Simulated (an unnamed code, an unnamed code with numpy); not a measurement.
**Band extrema and thermoelectric coefficients of BeSe**

How do electrons and holes move in BeSe? Find the band edges, their curvature and the transport coefficients against doping.

Main program and level: unnamed code; DFT LDA, scalar-relativistic, plane waves, norm-conserving pseudopotentials.

This is a report of a sequence of runs, with most program output left out.

The database entry behind the starting cell differs from later determinations by our own check (about 1.3 % short), so it need not match the best structure at ambient conditions.

### 1. The starting structure

The structure is cubic, space group F-43m (No. 216). Conventional cell: a = 5.070 Å, b = 5.070 Å, c = 5.070 Å, α = 90.00°, β = 90.00°, γ = 90.00°. Nearest to Be lie 4 Se at 2.20 Å. Nearest to Se lie 4 Be at 2.20 Å. Farther neighbours and most contacts between anions are not listed.

### 2. A first look on a coarse mesh

A cheap first run: it tells metal from semiconductor and sets the mesh and the occupations of what follows.

Input file input.yaml:

```yaml
crystal:
  lattice:
    - [0.0, 2.535, 2.535]
    - [2.535, 0.0, 2.535]
    - [2.535, 2.535, 0.0]
  atoms:
    - { symbol: Be, position: [0.0, 0.0, 0.0] }
    - { symbol: Se, position: [0.75, 0.75, 0.75] }
kpoints:
  mp_grid: { grid: [6, 6, 6] }
hamiltonian:
  xc: lda
  pseudopotentials: { kind: nc }
scf:
  occupations: { method: gaussian, width: 0.1 }
output:
  forces: true
  stress: true
  eigenvalues: true
```

Launch:

```console
> dft run input.yaml --threads 4 --pin off --max-ram 9216MiB --backend cpu --events-out ev --progress --plain --runs-dir out
```

The job ended after 3 s (4 threads of Intel Xeon at 2.50GHz (Skylake/Cascade Lake), shared host; peak memory 0.35 GiB; 5.5 s of CPU time).

A gap read on the k-mesh alone can miss the band edges.

This step gave:

| Property | Result |
| --- | --- |
| free energy | -3675.4898 eV |
| pressure | 0.6554 GPa |
| energy per atom | -1837.7449 eV |
| volume per atom | 16.29 Å³/atom |
| VBM k | 0, 0, 0 |
| CBM k | 0, -0.5, -0.5 |
| gap on the ground-state mesh | 2.388 eV |
| direct gap on the ground-state mesh | 4.486 eV |

The cell starts near rest (0.7 GPa), and the mesh shows a gap of 2.39 eV.

### 3. Relaxing the structure

Band edges move by tens of meV for each per cent of volume, so cell and ions are relaxed before anything is read from the bands.

input.yaml, the sections that differ from step 2:

```yaml
kpoints:
  mp_grid: { grid: [10, 10, 10] }
scf:
  occupations: { method: gaussian, width: 0.02 }
relax:
  adjacent_minimum: "off"
  f_tol: 0.005
  max_steps: 80
  cell: { stress_tol: 0.05 }
# crystal, hamiltonian, output: as in step 2
```

The job ended after 26 s (4 threads; peak memory 0.47 GiB; 66 s of CPU time).

The steps of the relaxation:

| step | energy less that of the first step (eV) | largest force component (eV/Å) | pressure (GPa) | volume (Å³) |
| --- | --- | --- | --- | --- |
| 1 | 0.0000 | 0.0000 | 0.61 | 32.58 |
| 2 | -0.0004 | 0.0000 | 0.14 | 32.76 |
| 3 | -0.0004 | 0.0000 | 0.00 | 32.81 |
| 4* | -0.0004 | 0.0000 | 0.00 | 32.81 |

Relaxation steps marked * repeat the geometry before them on a plane-wave basis chosen anew for their cell, so energy and pressure can jump there.

Forces are held to the 24 operations that the run works with; a distortion that breaks them can't arise in this run.

| conventional cell, symmetrised | before | after | change |
| --- | --- | --- | --- |
| a (Å) | 5.070 | 5.082 | +0.2 % |
| b (Å) | 5.070 | 5.082 | +0.2 % |
| c (Å) | 5.070 | 5.082 | +0.2 % |
| volume (Å³/atom) | 16.29 | 16.41 | +0.7 % |

Final coordinates:

```cif
data_structure
_symmetry_space_group_name_H-M 'P 1'
_symmetry_Int_Tables_number 1
_cell_length_a 3.5935
_cell_length_b 3.5935
_cell_length_c 3.5935
_cell_angle_alpha 60.000
_cell_angle_beta 60.000
_cell_angle_gamma 60.000
_cell_volume 32.81
loop_
_atom_site_label
_atom_site_type_symbol
_atom_site_fract_x
_atom_site_fract_y
_atom_site_fract_z
_atom_site_occupancy
Be1 Be 0.00000 0.00000 0.00000 1
Se2 Se 0.75000 0.75000 0.75000 1
```

Numbers from this step:

```
free energy                         : -3675.4952 eV
pressure                            : 0.003824 GPa
energy per atom                     : -1837.7476 eV
volume per atom                     : 16.41 Å³/atom
gap on the ground-state mesh        : 2.406 eV
direct gap on the ground-state mesh : 4.433 eV
```

The relaxation ends with a pressure of 0.00 GPa.

### 4. Tighter thresholds

The runs that follow take small differences, which need a base closer to rest than an ordinary relaxation gives.

input.yaml, the sections that differ from step 3:

```yaml
crystal:
  lattice:
    - [0.0, 2.5410002865, 2.5410002865]
    - [2.5410002865, 0.0, 2.5410002865]
    - [2.5410002865, 2.5410002865, 0.0]
  atoms:
    - { symbol: Be, position: [0.0, 0.0, 0.0] }
    - { symbol: Se, position: [0.75, 0.75, 0.75] }
scf:
  occupations: { method: fixed }
relax:
  adjacent_minimum: "off"
  f_tol: 0.001
  max_steps: 60
  cell: { stress_tol: 0.01 }
# kpoints, hamiltonian, output: as in step 3
```

It took 12 s on 4 threads; peak memory 0.47 GiB; 31 s of CPU time.

Little changed from the start: no atom moved by 0.005 Å and no cell edge by 0.1 %.

Numbers from this step:

```yaml
pressure: 0.003828 GPa
```

### 5. Band mesh and path

Transport needs the bands over the whole zone. They are solved at fixed density on 16×16×16 points, with empty bands.

input.yaml, the sections that differ from step 4:

```yaml
kpoints:
  mp_grid: { grid: [10, 10, 10] }
  band_path:
    path:
      - [[0.0, 0.0, 0.0], [-0.5, -0.5, 0.0], [-0.375, -0.375, 0.25]]
      - [[-0.375, 0.0, 0.375], [0.0, 0.0, 0.0], [0.0, 0.0, 0.5], [-0.5, -0.25, 0.25], [-0.5, -0.5, 0.0]]
    npoints: 8
scf:
  occupations: { method: gaussian, width: 0.01 }
  n_extra_bands: 8
output:
  eigenvalues: true
  boltztrap: { nscf_kmesh: [16, 16, 16] }
checkpoint:
  read: start.run
  write: ck
  compress: false
  write_wavefunctions: false
  write_every: 100000
# crystal, hamiltonian: as in step 4
# relax: removed
```

The job ended after 18 s (4 threads; peak memory 0.47 GiB).

The electronic bands at the labelled points (eV, zero at the Fermi level of the run; v1 is the highest filled band, c1 the lowest empty one):

| point | v3 | v2 | v1 | c1 | c2 | c3 | c4 |
| --- | --- | --- | --- | --- | --- | --- | --- |
| Γ | -1.20 | -1.20 | -1.20 | 3.23 | 3.76 | 3.76 | 3.76 |
| halfway | -4.22 | -2.94 | -2.94 | 2.44 | 4.58 | 6.88 | 6.88 |
| X | -6.45 | -4.00 | -4.00 | 1.20 | 2.95 | 10.68 | 10.68 |
| halfway | -6.33 | -4.56 | -3.88 | 1.72 | 3.60 | 10.01 | 10.11 |
| U | -5.99 | -5.46 | -3.54 | 2.41 | 5.63 | 8.61 | 8.97 |
| jump to K | -5.99 | -5.46 | -3.54 | 2.41 | 5.63 | 8.61 | 8.97 |
| halfway | -4.98 | -3.51 | -1.86 | 4.14 | 4.95 | 5.39 | 6.65 |
| Γ | -1.20 | -1.20 | -1.20 | 3.23 | 3.76 | 3.76 | 3.76 |
| halfway | -4.75 | -1.86 | -1.86 | 3.30 | 4.68 | 4.68 | 7.25 |
| L | -7.15 | -2.33 | -2.33 | 3.19 | 4.72 | 4.72 | 8.70 |
| halfway | -6.63 | -4.18 | -3.18 | 4.19 | 4.55 | 7.24 | 8.56 |
| W | -5.71 | -5.23 | -4.70 | 4.87 | 5.93 | 6.08 | 7.05 |
| halfway | -6.21 | -4.50 | -4.38 | 2.46 | 4.01 | 8.89 | 9.46 |
| X | -6.45 | -4.00 | -4.00 | 1.20 | 2.95 | 10.68 | 10.68 |

On this path the gap is indirect, 2.41 eV, with the valence top at Γ and the conduction bottom at X. The least direct gap is 4.43 eV.

### 6. Curvature at the band edges

The curvature is taken from levels at small steps around each extremum, in 13 directions and at two step lengths.

input.yaml, the sections that differ from step 5:

```yaml
kpoints:
  mp_grid: { grid: [10, 10, 10] }
output:
  eigenvalues: true
  eigenstates:
    kpoints:
      - [0.0, -0.5, -0.5]
      - [0.0, -0.496764698, -0.496764698]
      - [0.003235302, -0.5, -0.496764698]
      - [0.003235302, -0.496764698, -0.5]
      - [0.002287704, -0.497712296, -0.495424592]
      - [-0.002287704, -0.497712296, -0.5]
      - [0.002287704, -0.495424592, -0.497712296]
      - [-0.002287704, -0.5, -0.497712296]
      [... 98 more points cut here ...]
# crystal, hamiltonian, scf, checkpoint: as in step 5
```

It took 15 s on 4 threads; peak memory 0.45 GiB; 42 s of CPU time.

This step gave:

```yaml
gap: 2.406 eV
least_direct_gap_at_the_extrema: 4.434 eV
```

Principal masses from central differences at 0.008 and 0.03 1/Å; none where several bands meet, where no mass tensor could be fitted or where the gap at the point is too small for a parabola. Band extrema:

| band | point | k1 | k2 | k3 | valleys in the zone | degeneracy | E - E_VBM (eV) | direct gap there (eV) | m1 (m_e) | m2 (m_e) | m3 (m_e) | DOS mass of one valley (m_e) | conductivity mass (m_e) | non-parabolicity (1/eV) |
| --- | --- | --- | --- | --- | --- | --- | --- | --- | --- | --- | --- | --- | --- | --- |
| conduction | X | 0 | -0.5 | -0.5 | 3 | 1 | 2.406 | 5.2 | 0.257 | 0.257 | 0.833 | 0.381 | 0.334 | - |
| valence | Γ | 0 | 0 | 0 | 1 | 3 | 0 | 4.434 | - | - | - | - | - | - |

Cartesian directions of the cell. Directional masses, by row:

| band | point | branch from the edge | offset from the edge (eV) | m along 100 (m_e) | m along 010 (m_e) | m along 001 (m_e) | m along 110 (m_e) | m along 101 (m_e) | m along 011 (m_e) | m along 111 (m_e) |
| --- | --- | --- | --- | --- | --- | --- | --- | --- | --- | --- |
| conduction | X | 1 | 0 | 0.834 | 0.257 | 0.257 | 0.393 | 0.393 | 0.258 | 0.334 |
| valence | Γ | 1 | 0 | 0.447 | 0.447 | 0.447 | 3.48 | 3.48 | 3.48 | 1.07 |
| valence | Γ | 2 | 0 | 0.447 | 0.447 | 0.447 | 0.447 | 0.447 | 0.447 | 1.07 |
| valence | Γ | 3 | 0 | 0.238 | 0.238 | 0.238 | 0.162 | 0.162 | 0.162 | 0.147 |

Band alignment, in eV, zero at the valence-band maximum:

|  | energy (eV) |
| --- | --- |
| conduction X | 2.41 |
| valence Γ | 0.00 |
| valence Γ | 0.00 |
| valence Γ | 0.00 |

The refined gap is 2.406 eV, within a few meV of the value on the ground-state mesh. The valence top is threefold here, which spin–orbit coupling would split.

### 7. Transport from the interpolated bands

The bands are interpolated by star functions and summed on a fine mesh. With rigid bands and one relaxation time τ, the Seebeck coefficient is free of τ and the conductivities scale with it.

This step: DFT LDA, scalar-relativistic, plane waves, norm-conserving pseudopotentials (unnamed code with numpy post-processing).

This step gave:

| Item | Value |
| --- | --- |
| hole density-of-states mass at 300 K | 1.47 m_e, all valleys |
| electron density-of-states mass at 300 K | 0.798 m_e, all valleys; rough where light |
| gap used | 2.406 eV |

Rigid bands, constant relaxation time; rows that the mesh does not resolve are left out; x, y and z agree. Transport, by row, the first 40 of 47 rows:

| T (K) | doping (cm^-3, + holes) | mu - E_VBM (eV) | S x (uV/K) | sigma/tau x (1/(Ω m s)) | kappa_e/tau x (W/(m K s)) | S² sigma/tau x (W/(m K² s)) | R_H, B along z (cm³/C) | Lorenz number (1e-8 V²/K²) | conductivity mass (m_e) | minority/majority carriers | mean S with tau ~ 1/DOS (uV/K) |
| --- | --- | --- | --- | --- | --- | --- | --- | --- | --- | --- | --- |
| 300 | -1.00e21 | 2.821 | -25.6 | 6.86e19 | 4.97e14 | 4.48e10 | -0.00548 | 2.42 | 0.411 | 1.80e-49 | -11.6 |
| 300 | -3.00e20 | 2.6 | -53.8 | 2.28e19 | 1.58e14 | 6.58e10 | -0.0188 | 2.32 | 0.372 | 3.10e-45 | -31.9 |
| 300 | -1.00e20 | 2.497 | -103.4 | 7.95e18 | 5.08e13 | 8.50e10 | -0.0569 | 2.13 | 0.355 | 5.10e-43 | -71.5 |
| 300 | -1.00e19 | 2.396 | -270.3 | 8.05e17 | 4.59e12 | 5.88e10 | -0.576 | 1.9 | 0.35 | 2.50e-40 | -226.8 |
| 300 | -3.00e18 | 2.361 | -371 | 2.41e17 | 1.36e12 | 3.32e10 | -1.92 | 1.87 | 0.35 | 3.20e-39 | -325.3 |
| 300 | -1.00e18 | 2.332 | -464.9 | 8.05e16 | 4.50e11 | 1.74e10 | -5.77 | 1.86 | 0.35 | 3.00e-38 | -418.4 |
| 300 | -1.00e17 | 2.272 | -662.9 | 8.05e15 | 4.49e10 | 3.54e9 | -57.8 | 1.86 | 0.35 | 3.10e-36 | -616.1 |
| 300 | 1.00e17 | 0.1577 | 772.7 | 5.31e15 | 3.39e10 | 3.17e9 | 63.1 | 2.13 | 0.531 | 3.10e-36 | 686.3 |
| 300 | 1.00e18 | 0.098 | 574.5 | 5.31e16 | 3.39e11 | 1.75e10 | 6.3 | 2.13 | 0.531 | 3.10e-38 | 488.2 |
| 300 | 3.00e18 | 0.0692 | 480.3 | 1.60e17 | 1.02e12 | 3.68e10 | 2.09 | 2.12 | 0.53 | 3.40e-39 | 394.2 |
| 300 | 1.00e19 | 0.0368 | 378.3 | 5.34e17 | 3.39e12 | 7.65e10 | 0.624 | 2.11 | 0.528 | 2.90e-40 | 292.9 |
| 300 | 3.00e19 | 0.005 | 288.4 | 1.62e18 | 1.01e13 | 1.35e11 | 0.204 | 2.08 | 0.522 | 2.80e-41 | 205.8 |
| 300 | 1.00e20 | -0.0364 | 197 | 5.50e18 | 3.25e13 | 2.14e11 | 0.0581 | 1.97 | 0.512 | 1.70e-42 | 130.9 |
| 300 | 3.00e20 | -0.0882 | 117.9 | 1.67e19 | 9.64e13 | 2.32e11 | 0.018 | 1.92 | 0.506 | 7.60e-44 | 91.1 |
| 300 | 1.00e21 | -0.1976 | 48.7 | 5.23e19 | 3.59e14 | 1.24e11 | 0.00506 | 2.28 | 0.538 | 3.30e-46 | 31.1 |
| 600 | -1.00e21 | 2.814 | -51.2 | 6.81e19 | 9.52e14 | 1.78e11 | -0.00545 | 2.33 | 0.414 | 3.50e-25 | -25.2 |
| 600 | -3.00e20 | 2.588 | -102 | 2.24e19 | 2.87e14 | 2.33e11 | -0.0188 | 2.14 | 0.378 | 9.20e-23 | -66.6 |
| 600 | -1.00e20 | 2.473 | -172.8 | 7.74e18 | 9.15e13 | 2.31e11 | -0.0568 | 1.97 | 0.364 | 2.60e-21 | -130.2 |
| 600 | -3.00e19 | 2.388 | -266.7 | 2.35e18 | 2.65e13 | 1.67e11 | -0.19 | 1.88 | 0.36 | 4.50e-20 | -220.5 |
| 600 | -1.00e19 | 2.324 | -358.3 | 7.86e17 | 8.74e12 | 1.01e11 | -0.571 | 1.85 | 0.358 | 4.60e-19 | -310.7 |
| 600 | -3.00e18 | 2.259 | -461 | 2.36e17 | 2.61e12 | 5.02e10 | -1.9 | 1.84 | 0.358 | 5.30e-18 | -412.8 |
| 600 | -1.00e18 | 2.202 | -555.3 | 7.87e16 | 8.69e11 | 2.43e10 | -5.71 | 1.84 | 0.358 | 4.90e-17 | -507 |
| 600 | -1.00e17 | 2.083 | -753.6 | 7.87e15 | 8.68e10 | 4.47e9 | -57.1 | 1.84 | 0.358 | 4.90e-15 | -705.2 |
| 600 | 1.00e17 | 0.3789 | 862.4 | 5.40e15 | 5.55e10 | 4.01e9 | 55.6 | 1.71 | 0.522 | 4.90e-15 | 803.2 |
| 600 | 1.00e18 | 0.2597 | 664 | 5.40e16 | 5.55e11 | 2.38e10 | 5.56 | 1.71 | 0.522 | 4.90e-17 | 604.9 |
| 600 | 3.00e18 | 0.2027 | 569.4 | 1.62e17 | 1.66e12 | 5.25e10 | 1.85 | 1.71 | 0.522 | 5.40e-18 | 510.6 |
| 600 | 1.00e19 | 0.1398 | 465.9 | 5.40e17 | 5.55e12 | 1.17e11 | 0.555 | 1.71 | 0.522 | 4.80e-19 | 407.8 |
| 600 | 3.00e19 | 0.081 | 371.9 | 1.62e18 | 1.67e13 | 2.24e11 | 0.184 | 1.72 | 0.522 | 5.10e-20 | 316 |
| 600 | 1.00e20 | 0.0121 | 270.4 | 5.40e18 | 5.60e13 | 3.95e11 | 0.0544 | 1.73 | 0.522 | 4.10e-21 | 221.2 |
| 600 | 3.00e20 | -0.0631 | 180.9 | 1.61e19 | 1.73e14 | 5.27e11 | 0.0177 | 1.79 | 0.525 | 3.20e-22 | 144.1 |
| 600 | 1.00e21 | -0.1876 | 95.6 | 5.09e19 | 6.36e14 | 4.66e11 | 0.00507 | 2.08 | 0.553 | 8.50e-24 | 66.4 |
| 900 | -1.00e21 | 2.804 | -75.9 | 6.72e19 | 1.36e15 | 3.87e11 | -0.0054 | 2.25 | 0.419 | 6.00e-17 | -40.3 |
| 900 | -3.00e20 | 2.567 | -141 | 2.19e19 | 4.01e14 | 4.36e11 | -0.0187 | 2.03 | 0.386 | 4.20e-15 | -97.7 |
| 900 | -1.00e20 | 2.434 | -220.8 | 7.52e18 | 1.30e14 | 3.67e11 | -0.0565 | 1.91 | 0.375 | 7.10e-14 | -172.8 |
| 900 | -3.00e19 | 2.322 | -318.7 | 2.28e18 | 3.82e13 | 2.32e11 | -0.189 | 1.86 | 0.37 | 1.00e-12 | -268.6 |
| 900 | -1.00e19 | 2.232 | -411.6 | 7.63e17 | 1.27e13 | 1.29e11 | -0.567 | 1.84 | 0.369 | 9.60e-12 | -360.9 |
| 900 | -3.00e18 | 2.136 | -514.8 | 2.29e17 | 3.79e12 | 6.07e10 | -1.89 | 1.84 | 0.369 | 1.10e-10 | -463.7 |
| 900 | -1.00e18 | 2.051 | -609.3 | 7.64e16 | 1.26e12 | 2.84e10 | -5.67 | 1.84 | 0.369 | 9.90e-10 | -558.2 |
| 900 | -1.00e17 | 1.872 | -807.6 | 7.64e15 | 1.26e11 | 4.98e9 | -56.7 | 1.84 | 0.369 | 9.90e-8 | -756.5 |
| 900 | 1.00e17 | 0.6213 | 909.8 | 5.23e15 | 7.98e10 | 4.33e9 | 53.3 | 1.69 | 0.538 | 1.00e-7 | 860.4 |

Mean of the diagonal. Table of Seebeck coefficient by p-type doping:

| p-type doping (cm^-3) | 300 K (μV/K) | 600 K (μV/K) | 900 K (μV/K) |
| --- | --- | --- | --- |
| 1.0e17 | 773 | 862 | 910 |
| 1.0e18 | 574 | 664 | 711 |
| 3.0e18 | 480 | 569 | 617 |
| 1.0e19 | 378 | 466 | 513 |
| 3.0e19 | 288 | 372 | 419 |
| 1.0e20 | 197 | 270 | 316 |
| 3.0e20 | 118 | 181 | 225 |
| 1.0e21 | 48.7 | 95.6 | 134 |

Density of states against energy, zero at the valence-band maximum; read off at these points:

energy (eV), density of states (states/eV/cell) and a bar:
```
    -1.48       1.47 ##############################
    -1.44       1.44 #############################
    -1.40       1.30 ###########################
    -1.20       1.39 #############################
    -1.00       0.89 ##################
    -0.80       0.67 ##############
    -0.60       0.52 ###########
    -0.40       0.38 ########
    -0.20       0.22 ####
     0.00       0.02 
     0.20       0.00 
     0.40       0.00 
     0.60       0.00 
     0.80       0.00 
     1.00       0.00 
     1.20       0.00 
     1.40       0.00 
     1.60       0.00 
     1.80       0.00 
     2.00       0.00 
     2.20       0.00 
     2.40       0.00 
     2.60       0.08 ##
     2.80       0.15 ###
     3.00       0.16 ###
     3.20       0.25 #####
     3.40       0.26 #####
     3.60       0.38 ########
     3.80       0.45 #########
```

Settings: bands on 16×16×16 points, 940 star functions (5 a point), sums on 99×99×99; no shift of the gap.

The thermal density-of-states mass of electrons, 0.80 mₑ, agrees with 0.79 mₑ from the curvature and the valley count.

### 8. Summary of results

| Quantity | Value |
| --- | --- |
| gap | 2.406 eV, indirect |
| valence-band maximum | Γ |
| conduction-band minimum | X |
| electron masses (mₑ) | 0.257, 0.257, 0.833 |
| electron valleys | 3 |
| hole masses along [100], from the top branch down (mₑ) | 0.447, 0.447, 0.238 |
| hole masses along [111], from the top branch down (mₑ) | 1.07, 1.07, 0.147 |
| Seebeck coefficient at 300 K, n-type 1e19 cm⁻³ (x, y, z) | -270, -270, -270 µV/K |
| Seebeck coefficient at 300 K, p-type 1e19 cm⁻³ (x, y, z) | 378, 378, 378 µV/K |

**Reading.** BeSe has an indirect gap of 2.41 eV at this level, from Γ to X, with conductivity masses of 0.33 mₑ (from the curvature) for electrons and 0.53 mₑ (thermal average) for holes. The conduction valley is strongly anisotropic: its heaviest mass is 3.2 times its lightest. The valence top is 3-fold degenerate, so holes have several branches whose masses depend on direction. Spin–orbit coupling, left out here, would split a branch off, which lowers the hole density of states and the p-type Seebeck coefficient. At 1e20 cm⁻³ and 300 K the power factor over τ is larger for holes, by a factor of 2.5; equal relaxation times are assumed, which favours heavy bands. Between 1e17 and 1e18 cm⁻³ the Seebeck coefficient of holes falls by 198 µV/K, the (k/e) ln 10 = 198 µV/K a decade of a non-degenerate gas. Semilocal functionals usually give gaps that are too small, and light masses that are too light along with them. Spin–orbit coupling is left out, which can shift and split bands of the heavier elements.

[Launcher and loader lines and one remark on files are left out of these logs.]

[Logs are printed without paths, hosts, clocks, repeated set-up lines and the standing remarks that a program may print on its own settings, such as how far it seeks lower states.]

[Hosts, paths, dates, database ids (printed as entryN), source tags and the programs' standing remarks are cut or masked in the printed files.]
